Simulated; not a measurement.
# Sensitivity of the G0W0 gap of ZnSe (Stilleite)

Aim: change settings of a G0W0 run on ZnSe (Stilleite) and see what moves.

Calculated with an electronic-structure code; G0W0 on PBE, plane waves, PAW; PAW set soft_1.

Most raw output is cut from this account.

### 1. Set-up

The structure is cubic, space group F-43m (No. 216). Conventional cell: a = 5.668 Å, b = 5.668 Å, c = 5.668 Å, α = 90.00°, β = 90.00°, γ = 90.00°. Nearest to Zn lie 4 Se at 2.45 Å. Se has 4 Zn at 2.45 Å nearest. Farther neighbours and most contacts between anions are not listed.

The cell and positions come from the Crystallography Open Database and are kept as given unless a step says otherwise.

### 2. The base run: 6×6×6 mesh, 103 empty bands, screening to 100 eV, PAW set soft_1 files

Now the one-shot GW correction: screening in the RPA, then the self-energy of the levels asked for. This step takes PAW set soft_1 files.

input.yaml reads:

```yaml
crystal:
  lattice:
    - [0.0, 2.8338, 2.8338]
    - [2.8338, 0.0, 2.8338]
    - [2.8338, 2.8338, 0.0]
  atoms:
    - { symbol: Zn, position: [0.0, 0.0, 0.0] }
    - { symbol: Se, position: [0.25, 0.25, 0.25] }
kpoints:
  mp_grid: { grid: [6, 6, 6] }
hamiltonian:
  xc: pbe
  pseudopotentials: { kind: paw, paw: { folder: soft_1 } }
scf:
  occupations: { method: fixed }
gw:
  n_empty_bands: 103
  ecut_chi: 100
  qp_bands: [v2, c2]
  qp_kpoints: band_edges
  screening: { model: contour_deformation }
```

On the command line:

```bash
dft run input.yaml --threads 3 --pin off --max-ram 92160MiB --backend cuda --events-out ev --progress --plain --runs-dir out --devices 1 --max-vram 13GiB
```

The job ended after 20 s (1 × NVIDIA H100 80GB HBM3 (shared by 6 runs) with 3 threads of AMD EPYC 7R13 (Zen 3), shared host; peak memory 1.1 GiB).

This step gave:

| Quantity | Value |
| --- | --- |
| bands summed | 117 |
| RPA ε∞ on this mesh (eigenvalues) | 8.529, 8.529, 8.529 |
| plane waves in the screening matrix | 113 |
| q-points in the mesh | 216 |
| G0W0 gap on the mesh | 2.398 eV |
| k of the valence top | 0, 0, 0 |
| k of the conduction bottom | 0, 0, 0 |
| starting gap on the mesh | 1.283 eV |
| Z at the valence top | 0.7644 |
| Z at the conduction bottom | 0.7918 |
| least direct G0W0 gap on the computed points | 2.398 eV |

The gap on the mesh goes from 1.28 eV to 2.40 eV, a correction of +1.11 eV. Between the two edge states, bare exchange in place of the xc potential would open the gap by 6.94 eV, and correlation takes back 5.83 eV.

### 3. Variant: potentials

Other atomic data (norm-conserving) test the pseudisation: the cutoff goes from 420 to 1170.09 eV and the valence electrons from 28 to 36, which opens shells that were frozen.

This step: G0W0 on PBE, plane waves, norm-conserving pseudopotentials.

input.yaml, as its differences from that of step 2:

```diff
@@ -12,3 +12,3 @@
   xc: pbe
-  pseudopotentials: { kind: paw, paw: { folder: soft_1 } }
+  pseudopotentials: { kind: nc }
 scf:
```

Elapsed: 21 s, on 1 × NVIDIA H100 80GB HBM3 (shared by 6 runs) with 3 threads; peak memory 1.2 GiB; 25 s of CPU time.

The G0W0 gap on the mesh is 2.367 eV.

Against the base:

| setting | base | variant |
| --- | --- | --- |
| files | PAW set soft_1 | norm-conserving |

| quantity | variant | base |
| --- | --- | --- |
| starting gap on the mesh | 1.288 | 1.283 |
| G0W0 gap on the mesh | 2.367 | 2.398 |
| least direct G0W0 gap on the computed points | 2.367 | 2.398 |
| Z at the valence top | 0.765 | 0.764 |
| Z at the conduction bottom | 0.792 | 0.792 |

### 4. Variant: potentials

This step: G0W0 on PBE, plane waves, PAW.

input.yaml, as its differences from that of step 3:

```diff
@@ -12,3 +12,3 @@
   xc: pbe
-  pseudopotentials: { kind: nc }
+  pseudopotentials: { kind: paw, source: dft }
 scf:
```

It took 13 s on 1 × NVIDIA H100 80GB HBM3 (shared by 6 runs) with 3 threads; peak memory 1.1 GiB.

The G0W0 gap on the mesh is 2.373 eV.

Against the base:

| setting | base | variant |
| --- | --- | --- |
| files | PAW set soft_1 | hard PAW |

| quantity | variant | base |
| --- | --- | --- |
| starting gap on the mesh | 1.289 | 1.283 |
| G0W0 gap on the mesh | 2.373 | 2.398 |
| least direct G0W0 gap on the computed points | 2.373 | 2.398 |
| Z at the valence top | 0.765 | 0.764 |
| Z at the conduction bottom | 0.792 | 0.792 |

### 5. Variant: frequency model

A plasmon pole stands in for the full frequency dependence of the screening; this run shows what that costs in accuracy.

This step: G0W0 on PBE, plane waves, PAW; PAW set soft_1.

input.yaml, the sections that differ from step 4:

```yaml
hamiltonian:
  xc: pbe
  pseudopotentials: { kind: paw, paw: { folder: soft_1 } }
gw:
  n_empty_bands: 103
  ecut_chi: 100
  qp_bands: [v2, c2]
  qp_kpoints: band_edges
  screening: { model: godby_needs }
# crystal, kpoints, scf: as in step 4
```

It took 17 s on 1 × NVIDIA H100 80GB HBM3 (shared by 6 runs) with 3 threads; peak memory 1.2 GiB.

The G0W0 gap on the mesh is 2.425 eV.

Against the base:

| setting | base | variant |
| --- | --- | --- |
| frequency model | contour deformation | plasmon pole |

| quantity | variant | base |
| --- | --- | --- |
| starting gap on the mesh | 1.283 | 1.283 |
| G0W0 gap on the mesh | 2.425 | 2.398 |
| least direct G0W0 gap on the computed points | 2.425 | 2.398 |
| Z at the valence top | 0.793 | 0.764 |
| Z at the conduction bottom | 0.816 | 0.792 |

### 6. Results

| Item | Value |
| --- | --- |
| base | 2.40 eV, 20 s |
| potentials | 2.37 eV, 21 s |
| potentials | 2.37 eV, 13 s |
| frequency model | 2.42 eV, 17 s |

Potentials: the gap moves by −0.03 eV (the plane-wave cutoff goes from 420 to 1170.09 eV). Potentials: the gap moves by −0.02 eV (the plane-wave cutoff goes from 420 to 660 eV). Frequency model: the gap moves by +0.03 eV. All runs here use a coarse mesh and modest cutoffs; they test settings and are not final values. The many-body steps are scalar-relativistic: spin-orbit coupling is not in them.

[Paths, hosts, dates, memory and timing lines, banners, echoed tables and standing remarks are left out of the program output.]

[Logs are printed without paths, hosts, clocks, repeated set-up lines and the standing remarks that a program may print on its own settings, such as how far it seeks lower states.]

[Runs of the session that timed out or met a known fault of the program may be left out.]

[Cells called generated may have been cut or substituted from an entry of the Crystallography Open Database or the Materials Project.]

[Hosts, paths, dates, database ids (printed as entryN), source tags and the programs' standing remarks are cut or masked in the printed files.]
